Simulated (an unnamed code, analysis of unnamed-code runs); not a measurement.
# The substitutional impurity In_Mg in MgO (Fm-3m) at charge −1, part 2 of 2

Aim: the structure, spin and electronic states of In_Mg in MgO (Fm-3m) with charge −1. The model is a cell of 64 host atoms with 1 Mg taken out and 1 In put in.

unnamed code; plane-wave PAW DFT, PBEsol; relaxation and single points of a defect supercell at fixed charge in a uniform background.

So far: The starting structure; Relaxation, PBEsol.

**3. Levels and charges at this geometry**

Level of this step: plane-wave PAW DFT, PBEsol; single point of a charged defect supercell on the structure relaxed with PBEsol (unnamed code).

This run also reports how far each state near the gap is spread.

qm1.point/input.yaml

```yaml
crystal:
  checkpoint: "../qm1.relax_smeared.run"
  host: checkpoint
total_charge: -1
basis:
  ecutwfc: 420
  xc_grid: 2
hamiltonian:
  xc: pbesol
kpoints:
  mp_grid: { grid: [1, 1, 1] }
scf:
  occupations: { method: fermi_dirac, width: 0.01 }
  max_iter: 100
output:
  forces: true
  eigenvalues: true
  charged_corrections:
    epsilon: 3.25
    static_epsilon: 10.37
    defect_position: [0.5, 0.5, 0.5]
  eigenstates: { localisation: true }
  populations: true
  band_densities: [{ bands: [v1, v1] }, { bands: [c1, c1] }]
  write_density: true
  write_potential: true
  volumetric_format: npy
  elf: true
checkpoint:
  read: "../qm1.relax_smeared.run"
  write: "../qm1.point.run"
  compress: false
  write_wavefunctions: false
  write_every: 100000
```

Run with:

```console
dft run input.yaml --threads 4 --pin off --max-ram 14131MiB --backend cpu --events-out ev --progress --plain --runs-dir out
```

Numbers of over 12 decimals in the logs are rounded to 6 here.

The program printed:

```text
[...]
Warning: the atoms were moved onto the symmetric positions of the space group found under crystal.symmetry.tolerance 1.0e-5 (fractional; [...]
Warning: checkpoint.read: the run can stay near the saved state's solution: 40 site(s) moved relative to the saved geometry (max |Δs| = 3.530e-6 fractional); [...]
crystal.checkpoint: the structure is that of <dir>, a `relax` run, at its step 6: its result, under pbesol at a charge of -1 e; 64 atoms read, 0 with a starting moment; crystal.structure_sha256 for this input is
[...]
Crystal: 64 atoms, lattice volume = 598.823 Å³
Basis set: ecut = 420 eV, 11753 PW (Γ), exchange–correlation on 120×120×120 points (8 copies of the dense FFT grid, shifted against one another)
Bands: 322, of which v1, the nominal top of the filled ones, is band 258 counted from 1 (257 counted from 0)
Symmetry: 48 space group operations
[...]
k-points: 1
[...]
SCF iter   6: F=-82823.056396 eV  HF=-82823.056396 eV  |F-HF|=4.63e-9  |Δ(HF+E_count)|=   3.06e-9  Δρ=2.11e-6  dr2=8.97e-9  ethr=2.33e-12  ⟨swp⟩=5.0  Hψ=1391  notcnv=0
SCF 1 converged in 6 iterations: F = -82823.056396 eV  dr2 = 8.97e-9
[...]
SCF converged after 6 iterations
Free energy (F): -82823.056396 eV
[...]
Internal energy: -82823.056396 eV  (E = F + TS)
E sigma→0 (E₀):  -82823.056396 eV
Fermi energy:    13.068535 eV
[...]
--- Forces (eV/Å), atoms counted from 1 ---
  atom   1  Mg     0.00000000     0.00000000     0.00000000
  atom   2  Mg    -0.00000000     0.00057114     0.00057114
  [... 28 atoms left out ...]
  atom  31  O      0.00109105    -0.00000000     0.00000000
  [... 14 atoms left out ...]
  atom  46  O      0.00000000     0.00109105     0.00000000
  [... 6 atoms left out ...]
  atom  53  O      0.00000000     0.00000000     0.00109105
  [... 3 atoms left out ...]
  atom  57  In     0.00000000    -0.00000000    -0.00000000
  atom  58  Mg     0.00000000    -0.00107874    -0.00107874
  atom  59  Mg    -0.00107874    -0.00000000    -0.00107874
  atom  60  Mg    -0.00107874    -0.00107874     0.00000000
  atom  61  O      0.00000000     0.00000000    -0.00109105
  atom  62  O      0.00000000    -0.00109105     0.00000000
  atom  63  O     -0.00109105     0.00000000     0.00000000
  [... 1 atom left out ...]
  max |Σ_I F_I| component: 1.30e-18 eV/Å
--- Charged-cell corrections in eV (Makov–Payne, q = -1.000 e, ε = 3.250 of the electrons, 10.370 with the ions) ---
[...]
E_corr1          = +0.745722  (monopole, q²α_M/2εL)
  F Makov-Payne    = n/a  (the rows are of the electrons' constant alone; dft place-levels tells what screens the charge)
[...]
--- Band table (eV) ---
[...]
--- Löwdin populations: 64 sites ---
  site symbol       q [e]
     0     Mg      8.4886
     1     Mg      8.4871
  [... 28 atoms left out ...]
    30      O      7.2544
  [... 14 atoms left out ...]
    45      O      7.2544
  [... 6 atoms left out ...]
    52      O      7.2544
  [... 3 atoms left out ...]
    56     In     12.6616
    57     Mg      8.4785
    58     Mg      8.4785
    59     Mg      8.4785
    60      O      7.2544
    61      O      7.2544
    62      O      7.2544
  [... 1 atom left out ...]
  spilling = 0.009131 (of n_electrons = 516.000000)
--- Band densities, each state counted as filled ---
  window                                       electrons  max residual (eV)  cut levels
  bands: [v1, v1]                               2.000000             1.4e-9           0
  bands: [c1, c1]                               2.000000             1.0e-6           0
```

The job ended after 7.5 s (4 threads of Arm Neoverse V1, shared host; peak memory 0.89 GiB).

In the SCF lines HF is the Harris–Foulkes energy and dr2 the Hartree energy of the density residual, in eV; the loop may stop once dr2 is under the threshold and the program's other checks hold. Hψ counts applications of the Hamiltonian.

States next to the filling edge at the first k-point, on the run's own zero (eigenstates.tsv). The participation number counts the atoms that a state is spread over, of 64; bands count from 0.

```tsv
spin	band	energy (eV)	occupation	participation	largest share on	share
both	252	7.794	2.00	11.0	O46	0.16
both	253	7.794	2.00	11.0	O31	0.18
both	254	8.254	2.00	34.5	O6	0.04
both	255	8.254	2.00	34.7	O5	0.04
both	256	8.254	2.00	34.6	O7	0.04
both	257	12.169	2.00	19.2	In57	0.17
both	258	13.968	0.00	22.5	In57	0.17
both	259	15.286	0.00	20.9	In57	0.13
both	260	15.286	0.00	21.0	In57	0.13
both	261	15.286	0.00	21.1	In57	0.13
both	262	15.902	0.00	50.1	O8	0.03
```

Under PBEsol at the zone centre alone, the highest filled state is spread over 19 of 64 atoms, and the lowest empty one, 1.80 eV above it, is spread over 23 of 64 atoms.

Löwdin populations of the atoms near the centre, and their excess over far atoms of the same element, which can also hold differences between inequivalent host sites (the log counts sites from 0):

```tsv
atom	distance from the centre (Å)	electrons	excess
In57	0.00	12.662	-
O63	2.25	7.254	-0.133
O61	2.25	7.254	-0.133
O62	2.25	7.254	-0.133
O46	2.26	7.254	-0.133
O53	2.26	7.254	-0.133
O31	2.26	7.254	-0.133
Mg59	3.01	8.479	-0.009
```

Smooth density of the highest filled band in the ac plane at fractional y = 0.500, through the centre, with atoms of Mg and O and In within 0.45 Å of it.

Values in Å⁻³, 13 rows by 16 columns, each cell a mean:
```
 0.00  0.00  0.00  0.00  0.01  0.00  0.00  0.01  0.01  0.00  0.00  0.01  0.01  0.00  0.00  0.00
 0.00  0.00  0.00  0.00  0.00  0.00  0.01  0.01  0.02  0.01  0.00  0.00  0.00  0.00  0.00  0.00
 0.00  0.00  0.00  0.00  0.00  0.00  0.00  0.02  0.04  0.00  0.00  0.00  0.00  0.00  0.00  0.00
 0.02  0.00  0.00  0.00  0.00  0.00  0.00  0.09  0.16  0.01  0.00  0.00  0.00  0.00  0.00  0.01
 0.00  0.00  0.00  0.00  0.00  0.01  0.01  0.01  0.01  0.01  0.01  0.00  0.00  0.00  0.00  0.00
 0.00  0.01  0.01  0.01  0.05  0.01  0.04  0.03  0.02  0.05  0.01  0.03  0.02  0.01  0.01  0.00
 0.01  0.01  0.02  0.04  0.20  0.02  0.04 -0.01 -0.05  0.04  0.01  0.13  0.11  0.02  0.01  0.01
 0.00  0.01  0.01  0.00  0.01  0.01  0.03  0.04  0.03  0.04  0.01  0.01  0.01  0.00  0.01  0.00
 0.00  0.00  0.00  0.00  0.00  0.00  0.01  0.01  0.02  0.01  0.01  0.00  0.00  0.00  0.00  0.00
 0.02  0.00  0.00  0.00  0.00  0.00  0.00  0.10  0.17  0.01  0.00  0.00  0.00  0.00  0.00  0.01
 0.00  0.00  0.00  0.00  0.00  0.00  0.00  0.01  0.02  0.00  0.00  0.00  0.00  0.00  0.00  0.00
 0.00  0.00  0.00  0.00  0.00  0.00  0.01  0.01  0.01  0.01  0.00  0.00  0.00  0.00  0.00  0.00
 0.00  0.00  0.00  0.00  0.02  0.00  0.00  0.00  0.01  0.00  0.00  0.02  0.01  0.00  0.00  0.00
```
Columns run along a (8.4 Å), rows up along c (8.4 Å). Atoms in or near the plane, at fractional coordinates: Mg at (0.00, 0.00), Mg at (0.25, 0.25), O at (0.00, 0.25), O at (0.25, 0.00), Mg at (0.00, 0.50), Mg at (0.25, 0.75), O at (0.00, 0.75), O at (0.23, 0.50), Mg at (0.50, 0.00), Mg at (0.75, 0.25), O at (0.50, 0.23), O at (0.75, 0.00), In at (0.50, 0.50), Mg at (0.75, 0.75) and more.

Smooth density of the lowest empty band in the ac plane at fractional y = 0.500, through the centre, with atoms of Mg and O and In within 0.45 Å of it.

Values in Å⁻³, 13 rows by 16 columns, each cell a mean:
```
 0.00  0.00  0.00  0.01  0.00  0.00  0.00  0.00  0.00  0.00  0.00  0.00  0.01  0.00  0.00  0.00
 0.00  0.00  0.00  0.00  0.00  0.00  0.00  0.02  0.02  0.00  0.00  0.00  0.00  0.00  0.00  0.00
 0.02  0.00  0.00  0.00  0.00  0.00  0.00  0.04  0.07  0.00  0.00  0.00  0.00  0.00  0.00  0.01
 0.00  0.00  0.00  0.00  0.00  0.00  0.00  0.05  0.09  0.01  0.00  0.00  0.00  0.00  0.00  0.00
 0.00  0.00  0.00  0.00  0.00  0.00  0.01  0.02  0.02  0.01  0.00  0.00  0.00  0.00  0.00  0.00
 0.00  0.00  0.01  0.01  0.02  0.01  0.04  0.04  0.02  0.05  0.01  0.02  0.01  0.02  0.00  0.00
 0.00  0.01  0.04  0.08  0.11  0.01  0.04 -0.01 -0.05  0.04  0.01  0.07  0.09  0.07  0.01  0.00
 0.00  0.00  0.00  0.00  0.01  0.00  0.03  0.04  0.04  0.04  0.01  0.00  0.00  0.00  0.00  0.00
 0.00  0.00  0.00  0.00  0.00  0.00  0.00  0.01  0.01  0.01  0.00  0.00  0.00  0.00  0.00  0.00
 0.01  0.00  0.00  0.00  0.00  0.00  0.00  0.05  0.09  0.01  0.00  0.00  0.00  0.00  0.00  0.01
 0.01  0.00  0.00  0.00  0.00  0.00  0.00  0.04  0.07  0.00  0.00  0.00  0.00  0.00  0.00  0.01
 0.00  0.00  0.00  0.00  0.00  0.00  0.00  0.01  0.01  0.00  0.00  0.00  0.00  0.00  0.00  0.00
 0.00  0.00  0.00  0.02  0.01  0.00  0.00  0.00  0.00  0.00  0.00  0.00  0.02  0.01  0.00  0.00
```
Columns run along a (8.4 Å), rows up along c (8.4 Å). Atoms in or near the plane, at fractional coordinates: Mg at (0.00, 0.00), Mg at (0.25, 0.25), O at (0.00, 0.25), O at (0.25, 0.00), Mg at (0.00, 0.50), Mg at (0.25, 0.75), O at (0.00, 0.75), O at (0.23, 0.50), Mg at (0.50, 0.00), Mg at (0.75, 0.25), O at (0.50, 0.23), O at (0.75, 0.00), In at (0.50, 0.50), Mg at (0.75, 0.75) and more.

Electrostatic potential energy in the ac plane at fractional y = 0.500, through the centre, with atoms of Mg and O and In within 0.45 Å of it. With pseudopotentials it is smooth inside the atoms' cores, unlike the true potential.

Ten even steps from '_' (-66 eV) to '@' (11 eV), each cell a mean:
```
__==%%@@%%====**@@@@**::..==%%@@%%++==++@@@@##::
**##@@@@@@%%##@@@@@@%%##**##@@@@@@%%##%%@@@@%%##
@@@@@@@@@@@@@@@@@@@@@@@@@@@@@@@@@@@@@@@@@@@@@@@@
%%@@@@@@@@%%##%%@@@@@@%%##@@@@@@@@%%##%%@@@@@@@@
++##@@@@##--::**%%@@%%====**@@@@##==::++%%@@%%++
::++@@@@++____--%%@@##==--++@@@@**..__::##@@##==
==**@@@@**::..==%%@@%%**++##@@@@##::..==%%@@%%++
##@@@@@@%%****%%@@@@@@@@%%@@@@@@%%##**##@@@@@@%%
@@@@@@@@@@@@@@@@@@@@@@@@@@@@@@@@@@@@@@@@@@@@@@@@
%%%%@@@@@@@@@@@@@@@@%%****##%%@@@@@@@@@@@@@@@@%%
::++%%@@##++++%%@@%%**====++##@@@@##++**@@@@##==
__--%%@@++----##@@%%++======**@@%%++--==##@@**..
__==%%@@**====##@@%%++======**@@@@**==++%%@@##::
**##@@@@@@####@@@@@@##++++**%%@@@@%%##%%@@@@%%**
@@@@@@@@@@@@@@@@@@@@@@%%%%%%@@@@@@@@@@@@@@@@@@@@
@@@@@@@@@@%%%%%%@@@@@@@@@@@@@@@@@@%%%%%%@@@@@@@@
++##@@@@##==--**%%@@@@####%%@@@@%%==--**%%@@@@**
--++@@@@**____--%%@@##==--++@@@@**..__::##@@##==
--**@@@@**..__==%%@@##==--++@@@@**::__--%%@@%%==
##%%@@@@%%****##@@@@@@**++##@@@@%%**++##@@@@@@%%
@@@@@@@@@@@@@@@@@@@@@@@@@@@@@@@@@@@@@@@@@@@@@@@@
%%%%@@@@@@@@@@@@@@@@@@%%%%%%@@@@@@@@%%@@@@@@@@%%
--**%%@@%%**++##@@@@##==--++%%@@@@**++##@@@@##==
__--%%@@##----++@@@@**____::%%@@##==::++%%@@**__
```
Columns run along a (8.4 Å; values clipped at the 3rd and 97th percentile), rows up along c (8.4 Å). Atoms in or near the plane, at fractional coordinates: Mg at (0.00, 0.00), Mg at (0.25, 0.25), O at (0.00, 0.25), O at (0.25, 0.00), Mg at (0.00, 0.50), Mg at (0.25, 0.75), O at (0.00, 0.75), O at (0.23, 0.50), Mg at (0.50, 0.00), Mg at (0.75, 0.25), O at (0.50, 0.23), O at (0.75, 0.00), In at (0.50, 0.50), Mg at (0.75, 0.75) and more.

From the caveats of place-levels on the PBEsol run of this state at the zone centre alone, each cut to its opening words:

- charge −1: it parts from the run at its places by a charge that spreads by about 1.8 Å along one vector (1.5 Å or more is wide), by the spins about the atoms, where the [...]
- charge −1: its only k-point is the zone centre, where a defect's energies can be off by tenths of an eV or more
- charge −1: its alignment with the host at atomic sites is doubtful: the mean over the far sites moves by -0.0677 eV from their farther parts to their nearer, more than [...]

**4. Summary of results**

* charge: −1
* total moment: none, the run has no spin polarisation
* energy gained in the first finished relaxation of this state as set up: 1.64 eV, from the randomly displaced start
* largest displacement from the ideal sites: 0.15 Å
* neighbours of In57: O 2.25, O 2.25, O 2.25, O 2.25, O 2.25, O 2.25 Å
* move of In57 off its site: 0.00 Å
* highest filled state at the first k-point: spread over 19 of 64 atoms
* lowest empty state at the first k-point: 1.80 eV above it, spread over 23 of 64 atoms

**Reading.** At charge −1 the cell relaxes by 1.64 eV from its start (a figure that depends in part on that start) in its first finished relaxation; after the last one (PBEsol) atoms stand up to 0.15 Å from the ideal sites; at the first k-point the highest filled state is spread over 19 of 64 atoms and the lowest empty one lies 1.80 eV above it. place-levels (PBEsol) holds charge −1 at 0 μB, and puts (0/−1) at 4.12 eV above the valence top, with a gap of 4.61 eV. The energy fell by 1.636 eV from the randomly displaced start; against the sites as typed, O46 ends farthest off, by 0.15 Å, once the mean shift is taken out. Against a neutral run at the same places, place-levels reads the difference in charge as wide (1.79 Å where it is widest against the cell, wide from 1.46 Å); the carrier so read can be that of either run. Keep in mind: sampling at the zone centre alone can move energies of charged and open-shell states by tenths of an eV or more in cells of this size; the images are only 8.4 Å apart; PBEsol makes the gap too small and tends to spread out bound carriers; spin–orbit coupling, which can matter with heavy atoms, is left out.

[Logs are printed without paths, hosts, clocks, repeated set-up lines and the standing remarks that a program may print on its own settings, such as how far it seeks lower states.]

[Hosts, paths, dates, database ids (printed as entryN), source tags and the programs' standing remarks are cut or masked in the printed files.]

[A defect's name tells the site on which it was built; relaxed atoms can leave that site.]

[For some hosts the program warned that the k-mesh of the response run may be too coarse for force constants and the static dielectric constant; such warnings are not shown here.]
